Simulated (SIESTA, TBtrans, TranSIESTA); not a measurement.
# Transport through 1,5-pentanedithiolate between adatoms on two Au(111) faces, 3 x 3 cell (relaxed at zero bias, lead layers held)

The experiment to be met: conductance 8.3e-4 G₀ ± 6.5e-5 at 300 K (scanning-tunnelling-microscope break junction, peak of the conductance histogram; Charge Transport in Single Au|Alkanedithiol|Au Junctions: Coordination Geometries and Conformational Degrees of Freedom (2008), arxiv:0802.2407). Aim: how much does the transmission of 1,5-pentanedithiolate between adatoms on two Au(111) faces, 3 x 3 cell (relaxed at zero bias, lead layers held) hang on the level of theory, and what does each level cost? The current runs along the third cell vector; the first and last atoms are layers of the leads.

Main program and level: SIESTA 5.4.2, TBtrans 5.4.2 and TranSIESTA 5.4.2; PBE, numerical atomic orbitals (DZP, SZP on the leads), PseudoDojo norm-conserving files converted to PSML; other levels are named step by step, in the first sound run; inputs show where later runs differ.

## Step 1: Starting point

The cell holds 91 atoms: 74 Au, 2 S, 10 H and 5 C. Its edges and angles: a = 8.846 Å, b = 8.846 Å, c = 30.014 Å, α = 90.0°, β = 90.0°, γ = 60.0°. Regions: left electrode layer, 27 atoms (27 Au); scattering region, 37 atoms (20 Au, 2 S, 10 H and 5 C); right electrode layer, 27 atoms (27 Au). The structure's axis is c.

## Step 2: Relaxation with the leads held

The cell was put together by a script, and a conductance hangs on how the channel binds, so the channel relaxes first, in a cell of fixed length. The input lists the atoms that are held; the electrode layers are among them, since they must match the electrode run.

Input file RELAX.fdf:

```
SystemLabel RELAX
NumberOfAtoms 91
NumberOfSpecies 4
%block ChemicalSpeciesLabel
  1 79 Au
  2 16 S
  3 1 H
  4 6 C
%endblock ChemicalSpeciesLabel
LatticeConstant 1.0 Ang
%block LatticeVectors
  8.845906 0.000000 0.000000
  4.422953 7.660779 0.000000
  0.000000 0.000000 30.014207
%endblock LatticeVectors
AtomicCoordinatesFormat Ang
%block AtomicCoordinatesAndAtomicSpecies
  0.000000 0.000000 1.203775 1
  1.474318 2.553593 1.203775 1
  2.948635 5.107186 1.203775 1
  2.948635 0.000000 1.203775 1
  4.422953 2.553593 1.203775 1
  5.897271 5.107186 1.203775 1
  5.897271 0.000000 1.203775 1
  7.371588 2.553593 1.203775 1
  8.845906 5.107186 1.203775 1
  1.474318 0.851198 3.611326 1
  2.948635 3.404791 3.611326 1
  4.422953 5.958384 3.611326 1
  4.422953 0.851198 3.611326 1
  5.897271 3.404791 3.611326 1
  7.371588 5.958384 3.611326 1
  7.371588 0.851198 3.611326 1
  8.845906 3.404791 3.611326 1
  10.320223 5.958384 3.611326 1
  2.948635 1.702395 6.018877 1
  4.422953 4.255988 6.018877 1
  5.897271 6.809581 6.018877 1
  5.897271 1.702395 6.018877 1
  7.371588 4.255988 6.018877 1
  8.845906 6.809581 6.018877 1
  8.845906 1.702395 6.018877 1
  10.320223 4.255988 6.018877 1
  11.794541 6.809581 6.018877 1
  4.422953 2.553593 8.185672 1
  4.300757 4.866002 8.585795 2
  6.196070 4.930120 10.054201 3
[... 55 atom lines left out ...]
  5.897271 1.702395 28.810432 1
  7.371588 4.255988 28.810432 1
  8.845906 6.809581 28.810432 1
  8.845906 1.702395 28.810432 1
  10.320223 4.255988 28.810432 1
  11.794541 6.809581 28.810432 1
%endblock AtomicCoordinatesAndAtomicSpecies
XC.Functional GGA
XC.Authors PBE
PAO.BasisSize DZP
PAO.EnergyShift 0.01 Ry
PAO.SplitNorm 0.15
Mesh.Cutoff 300 Ry
ElectronicTemperature 800 K
Spin non-polarized
MaxSCFIterations 100
SCF.MustConverge false
SCF.DM.Tolerance 0.0002
SCF.H.Tolerance 0.002 eV
SCF.Mixer.Method Pulay
SCF.Mixer.Weight 0.05
SCF.Mixer.History 10
WriteMullikenPop 1
%block PAO.BasisSizes
  Au SZP
%endblock PAO.BasisSizes
%block kgrid.MonkhorstPack
  4 0 0 0.0
  0 4 0 0.0
  0 0 2 0.0
%endblock kgrid.MonkhorstPack
MD.TypeOfRun Broyden
MD.Steps 40
MD.MaxForceTol 0.05 eV/Ang
MD.MaxDispl 0.15 Ang
Geometry.Must.Converge false
WriteForces true
WriteMDXmol true
%block Geometry.Constraints
  atom [1 -- 27]
  atom [47 -- 91]
%endblock Geometry.Constraints
```

Started as:

```console
OMP_NUM_THREADS=1 mpirun -n 8 siesta RELAX.fdf > relax.out
```

Log:

```text
[set-up: chosen lines alone; mixer, timer, moment and ruler lines and repeats of a warning are left out throughout]
                           *  WELCOME TO SIESTA  *
reinit: Reading from file RELAX.fdf
reinit: System Label: RELAX
Semicore shell(s) with  8 electrons included in the valence for Au
%block PAO.Basis                 # Define Basis set
# WARNING: This information might be incomplete!
Au                    5                    # Species label, number of l-shells
 n=5   0   1                         # n, l, Nzeta
   2.437
   1.000
 n=6   0   1                         # n, l, Nzeta
   6.130
   1.000
 n=5   1   1                         # n, l, Nzeta
   2.867
   1.000
 n=6   1   1                         # n, l, Nzeta
   6.130
   1.000
 n=5   2   1                         # n, l, Nzeta
   4.668
   1.000
S                     2                    # Species label, number of l-shells
 n=3   0   2                         # n, l, Nzeta
   4.449      3.085
   1.000      1.000
 n=3   1   2 P   1                   # n, l, Nzeta, Polarization, NzetaPol
   5.501      3.851
   1.000      1.000
H                     1                    # Species label, number of l-shells
 n=1   0   2 P   1                   # n, l, Nzeta, Polarization, NzetaPol
   5.233      3.529
   1.000      1.000
C                     2                    # Species label, number of l-shells
 n=2   0   2                         # n, l, Nzeta
   4.484      3.048
   1.000      1.000
 n=2   1   2 P   1                   # n, l, Nzeta, Polarization, NzetaPol
   5.436      3.692
   1.000      1.000
%endblock PAO.Basis
siesta: System type = bulk
initatomlists: Number of atoms, orbitals, and projectors:     91  1103  1976
redata: Spin configuration                          = none
redata: Mesh Cutoff                                 =   300.0000 Ry
redata: Max. number of SCF Iter                     =      100
Total number of electrons:  1448.000000
siesta: k-grid: Number of k-points = 23
  [ 1 -- 27 ]
  [ 47 -- 91 ]
                        Begin Broyden opt. move =      0
Attempting to read DM from file... Failed...
InitMesh: MESH = 80 x 80 x 320 = 2048000
InitMesh: Mesh cutoff (required, used) =   300.000   301.395 Ry
[...]
iscf     Eharris(eV)        E_KS(eV)     FreeEng(eV)     dDmax    Ef(eV) dHmax(eV)
   scf:    1  -298601.326639  -299395.266838  -299395.695302  1.688161  0.328516 60.344111
   scf:    2  -297015.384956  -299052.341533  -299053.031006  0.651860 -0.426341 82.365082
   scf:    3  -299385.952606  -299724.223924  -299724.724856  0.520123 -0.341780 28.163684
   scf:    4  -299768.148879  -299767.861364  -299768.371534  0.072675 -0.808384 22.495776
   scf:    5  -299808.740764  -299798.724126  -299799.266564  0.025289 -0.959674 12.121020
   scf:    6  -299833.390582  -299834.198794  -299834.707114  0.356217 -1.994661 13.333481
   scf:    7  -299857.427875  -299846.870713  -299847.379105  0.061360 -2.130743  8.645310
   scf:    8  -299858.492065  -299857.364844  -299857.848331  0.142328 -2.291140  3.582325
   scf:    9  -299856.309032  -299857.150961  -299857.613113  0.033698 -2.288560  4.772190
   scf:   10  -299860.022879  -299859.202187  -299859.642760  0.024156 -2.353575  1.792808
   scf:   11  -299857.701562  -299858.919317  -299859.362752  0.042039 -2.422300  2.450516
   scf:   12  -299859.516879  -299859.408661  -299859.850193  0.035397 -2.341492  0.456842
[... 61 or more further cycles, with the geometry moves between them ...]
   scf:   10  -299859.919114  -299859.919131  -299860.359687  0.000048 -2.352282  0.001540
SCF Convergence by DM+H criterion
max |DM_out - DM_in|         :     0.0000482065
max |H_out - H_in|      (eV) :     0.0015397247
SCF cycle converged after 10 iterations
[...]
siesta: E_KS(eV) =          -299859.9191
[...]
Max    0.054085    constrained
[...]
[... cut ...]
[...]
outcoor: Relaxed atomic coordinates (Ang):
[...]
siesta: Final energy (eV):
siesta:  Band Struct. =  -48006.207048
siesta:       Kinetic =   86157.466358
siesta:       Hartree =  729791.361344
siesta:         Edftu =       0.000000
siesta:       Eso     =       0.000000
siesta:    Ext. field =       0.000000
siesta:         Exch. =  -49829.303772
siesta:         Corr. =   -3091.325641
siesta:     Bulk bias =       0.000000
siesta:   Exch.-corr. =  -52920.629413
siesta:  Ion-electron =-1555594.060229
siesta:       Ion-ion =  492705.936866
siesta:       Ekinion =       0.000000
siesta: D3 dispersion =       0.000000
siesta:         Total = -299859.925074
siesta:         Fermi =      -2.353398
[...]
WARNING: BASIS_ENTHALPY and BASIS_HARRIS_ENTHALPY files are deprecated. They will be removed in future releases.
[...]
Job completed
Job completed
```

Elapsed: 3.3 h, on 8 MPI ranks of Arm Neoverse N1, shared host; peak memory 2.2 GiB.

Relaxation path:

```tsv
step	energy less that of the first step (eV)
1	0.0000
3	-0.1667
5	-0.2687
8	-0.3273
10	-0.3718
12	-0.4043
14	-0.4401
17	-0.4666
19	-0.4766
21	-0.4844
```

The atoms that moved most (Å):

```tsv
atom	dx	dy	dz	length
S29	-0.427	-0.103	0.102	0.451
H30	-0.108	-0.112	-0.285	0.325
S45	-0.274	0.127	0.027	0.303
H44	-0.035	-0.005	0.281	0.283
H31	-0.072	-0.058	-0.215	0.234
C32	-0.095	-0.074	-0.107	0.161
H43	0.017	0.056	0.147	0.158
Au46	-0.011	0.107	0.097	0.145
```

Numbers from this step:

```yaml
free_energy: -299860.3656 eV
fermi_energy: -2.353 eV
orbitals: 1103
largest_force_component_on_a_free_atom: 0.04601 eV/Å
geometry_steps: 22
```

The path lists 10 of the run's 22 geometries, picked evenly, with step numbers rebuilt afterwards that can be off by one. From the first geometry to the last the energy changes by -0.490 eV.

## Step 3: Bulk run of the lead

This step: PBE, numerical atomic orbitals (DZP, SZP on the leads), PseudoDojo norm-conserving files converted to PSML; periodic bulk run (SIESTA 5.4.2).

System of this step: principal layer of the lead. The cell holds 27 atoms: 27 Au. Its edges and angles: a = 8.846 Å, b = 8.846 Å, c = 7.223 Å, α = 90.0°, β = 90.0°, γ = 60.0°. The structure's axis is c.

First the electrode alone: a periodic run of one principal layer, saved for the self-energies. Its Fermi level is the reference for all that follows.

Input file ELEC.fdf:

```
SystemLabel ELEC
NumberOfAtoms 27
NumberOfSpecies 4
%block ChemicalSpeciesLabel
  1 79 Au
  2 16 S
  3 1 H
  4 6 C
%endblock ChemicalSpeciesLabel
LatticeConstant 1.0 Ang
%block LatticeVectors
  8.845906 0.000000 0.000000
  4.422953 7.660779 0.000000
  0.000000 0.000000 7.222652
%endblock LatticeVectors
AtomicCoordinatesFormat Ang
%block AtomicCoordinatesAndAtomicSpecies
  0.000000 0.000000 1.203775 1
  1.474318 2.553593 1.203775 1
  2.948635 5.107186 1.203775 1
  2.948635 0.000000 1.203775 1
  4.422953 2.553593 1.203775 1
  5.897271 5.107186 1.203775 1
  5.897271 0.000000 1.203775 1
  7.371588 2.553593 1.203775 1
  8.845906 5.107186 1.203775 1
  1.474318 0.851198 3.611326 1
  2.948635 3.404791 3.611326 1
  4.422953 5.958384 3.611326 1
  4.422953 0.851198 3.611326 1
  5.897271 3.404791 3.611326 1
  7.371588 5.958384 3.611326 1
  7.371588 0.851198 3.611326 1
  8.845906 3.404791 3.611326 1
  10.320223 5.958384 3.611326 1
  2.948635 1.702395 6.018877 1
  4.422953 4.255988 6.018877 1
  5.897271 6.809581 6.018877 1
  5.897271 1.702395 6.018877 1
  7.371588 4.255988 6.018877 1
  8.845906 6.809581 6.018877 1
  8.845906 1.702395 6.018877 1
  10.320223 4.255988 6.018877 1
  11.794541 6.809581 6.018877 1
%endblock AtomicCoordinatesAndAtomicSpecies
XC.Functional GGA
XC.Authors PBE
PAO.BasisSize DZP
PAO.EnergyShift 0.01 Ry
PAO.SplitNorm 0.15
Mesh.Cutoff 300 Ry
ElectronicTemperature 300 K
Spin non-polarized
MaxSCFIterations 200
SCF.MustConverge true
SCF.DM.Tolerance 0.0001
SCF.H.Tolerance 0.001 eV
SCF.Mixer.Method Pulay
SCF.Mixer.Weight 0.05
SCF.Mixer.History 10
WriteMullikenPop 1
%block PAO.BasisSizes
  Au SZP
%endblock PAO.BasisSizes
%block kgrid.MonkhorstPack
  4 0 0 0.0
  0 4 0 0.0
  0 0 14 0.0
%endblock kgrid.MonkhorstPack
Diag.ParallelOverK true
TS.HS.Save true
TS.DE.Save true
```

Started as:

```console
OMP_NUM_THREADS=1 mpirun -n 8 siesta ELEC.fdf > periodic.lead.out
```

Log:

```text
[set-up: chosen lines alone; mixer, timer, moment and ruler lines and repeats of a warning are left out throughout]
                           *  WELCOME TO SIESTA  *
reinit: Reading from file ELEC.fdf
reinit: System Label: ELEC
Semicore shell(s) with  8 electrons included in the valence for Au
%block PAO.Basis                 # Define Basis set
# WARNING: This information might be incomplete!
Au                    5                    # Species label, number of l-shells
 n=5   0   1                         # n, l, Nzeta
   2.437
   1.000
 n=6   0   1                         # n, l, Nzeta
   6.130
   1.000
 n=5   1   1                         # n, l, Nzeta
   2.867
   1.000
 n=6   1   1                         # n, l, Nzeta
   6.130
   1.000
 n=5   2   1                         # n, l, Nzeta
   4.668
   1.000
S                     2                    # Species label, number of l-shells
 n=3   0   2                         # n, l, Nzeta
   4.449      3.085
   1.000      1.000
 n=3   1   2 P   1                   # n, l, Nzeta, Polarization, NzetaPol
   5.501      3.851
   1.000      1.000
H                     1                    # Species label, number of l-shells
 n=1   0   2 P   1                   # n, l, Nzeta, Polarization, NzetaPol
   5.233      3.529
   1.000      1.000
C                     2                    # Species label, number of l-shells
 n=2   0   2                         # n, l, Nzeta
   4.484      3.048
   1.000      1.000
 n=2   1   2 P   1                   # n, l, Nzeta, Polarization, NzetaPol
   5.436      3.692
   1.000      1.000
%endblock PAO.Basis
siesta: System type = bulk
initatomlists: Number of atoms, orbitals, and projectors:     27   351   675
redata: Spin configuration                          = none
redata: Mesh Cutoff                                 =   300.0000 Ry
redata: Max. number of SCF Iter                     =      200
Total number of electrons:   513.000000
siesta: k-grid: Number of k-points = 124
Attempting to read DM from file... Failed...
InitMesh: MESH = 80 x 80 x 80 = 512000
InitMesh: Mesh cutoff (required, used) =   300.000   301.395 Ry
[...]
iscf     Eharris(eV)        E_KS(eV)     FreeEng(eV)     dDmax    Ef(eV) dHmax(eV)
   scf:    1  -108772.915080  -108799.090424  -108799.135051  0.650392  0.747844  9.307955
   scf:    2  -108811.321723  -108805.261930  -108805.305933  0.013012  0.534540  8.534990
   scf:    3  -108856.224776  -108837.145332  -108837.162608  0.133346 -1.462137  0.081514
   scf:    4  -108837.079736  -108837.116611  -108837.133730  0.003379 -1.516342  0.166145
   scf:    5  -108837.171410  -108837.149587  -108837.167488  0.004017 -1.531061  0.020021
   scf:    6  -108837.139323  -108837.145418  -108837.163491  0.001643 -1.520263  0.072631
   scf:    7  -108837.152718  -108837.149563  -108837.167436  0.001183 -1.525768  0.013930
   scf:    8  -108837.149671  -108837.149618  -108837.167474  0.000076 -1.523349  0.016463
   scf:    9  -108837.149823  -108837.149726  -108837.167563  0.000122 -1.525041  0.008259
   scf:   10  -108837.149803  -108837.149768  -108837.167591  0.000100 -1.526235  0.001809
mix: Pulay -- inversion failed, > SVD [rank/size] 3 / 9
   scf:   11  -108837.149772  -108837.149770  -108837.167593  0.000029 -1.526548  0.000104
SCF Convergence by DM+H criterion
max |DM_out - DM_in|         :     0.0000289728
max |H_out - H_in|      (eV) :     0.0001043291
SCF cycle converged after 11 iterations
[...]
siesta: E_KS(eV) =          -108837.1498
[...]
Max    0.006503    constrained
[...]
siesta: Final energy (eV):
siesta:  Band Struct. =  -16987.882760
siesta:       Kinetic =   31080.324131
siesta:       Hartree =   19875.090838
siesta:         Edftu =       0.000000
siesta:       Eso     =       0.000000
siesta:    Ext. field =       0.000000
siesta:         Exch. =  -17991.183985
siesta:         Corr. =   -1112.932795
siesta:     Bulk bias =       0.000000
siesta:   Exch.-corr. =  -19104.116780
siesta:  Ion-electron =  -74118.890488
siesta:       Ion-ion =  -66569.557471
siesta:       Ekinion =       0.000000
siesta: D3 dispersion =       0.000000
siesta:         Total = -108837.149770
siesta:         Fermi =      -1.526548
[...]
WARNING: BASIS_ENTHALPY and BASIS_HARRIS_ENTHALPY files are deprecated. They will be removed in future releases.
[...]
Mulliken Atomic Populations:
Atom #   charge [q] valence [e]  Species
     1    -0.000031   19.000031  Au
     2     0.000016   18.999984  Au
     3     0.000016   18.999984  Au
     4     0.000016   18.999984  Au
     5    -0.000019   19.000019  Au
     6     0.000016   18.999984  Au
     7     0.000016   18.999984  Au
     8     0.000016   18.999984  Au
     9    -0.000039   19.000039  Au
    10    -0.000008   19.000008  Au
    11     0.000003   18.999997  Au
    12    -0.000008   19.000008  Au
    13     0.000004   18.999996  Au
    14     0.000003   18.999997  Au
    15     0.000002   18.999998  Au
    16    -0.000008   19.000008  Au
    17     0.000002   18.999998  Au
    18     0.000002   18.999998  Au
    19    -0.000005   19.000005  Au
    20    -0.000005   19.000005  Au
    21     0.000001   18.999999  Au
    22    -0.000005   19.000005  Au
    23     0.000005   18.999995  Au
    24     0.000005   18.999995  Au
    25     0.000001   18.999999  Au
    26     0.000005   18.999995  Au
    27     0.000001   18.999999  Au
--------------------
 Total    -0.000000
[...]
Job completed
Job completed
```

Elapsed: 75 s, on 8 MPI ranks; peak memory 1.7 GiB.

Numbers from this step:

| Item | Value |
| --- | --- |
| free energy | -108837.1676 eV |
| Fermi energy | -1.527 eV |
| orbitals | 351 |
| largest coupling past the next principal layer | 0 eV |

SIESTA lists orbital radii in bohr. The longest on the lead's atoms, 6.13 bohr, is 3.24 Å, so two such orbitals overlap up to 6.49 Å; the nearest atoms of layers two apart are 9.78 Å apart. The projectors of the pseudopotentials let the Hamiltonian reach a little farther than the overlap.

The open system couples each principal layer to its neighbours alone. The stored Hamiltonian has no element past the next layer.

[end of part 1 of 4]

[Logs are printed without paths, hosts, clocks, repeated set-up lines and the standing remarks that a program may print on its own settings, such as how far it seeks lower states.]

[Hosts, paths, dates, database ids (printed as entryN), source tags and the programs' standing remarks are cut or masked in the printed files.]

[The hand estimate by Mott's formula is printed only where it lies within 25 % of the full integral.]
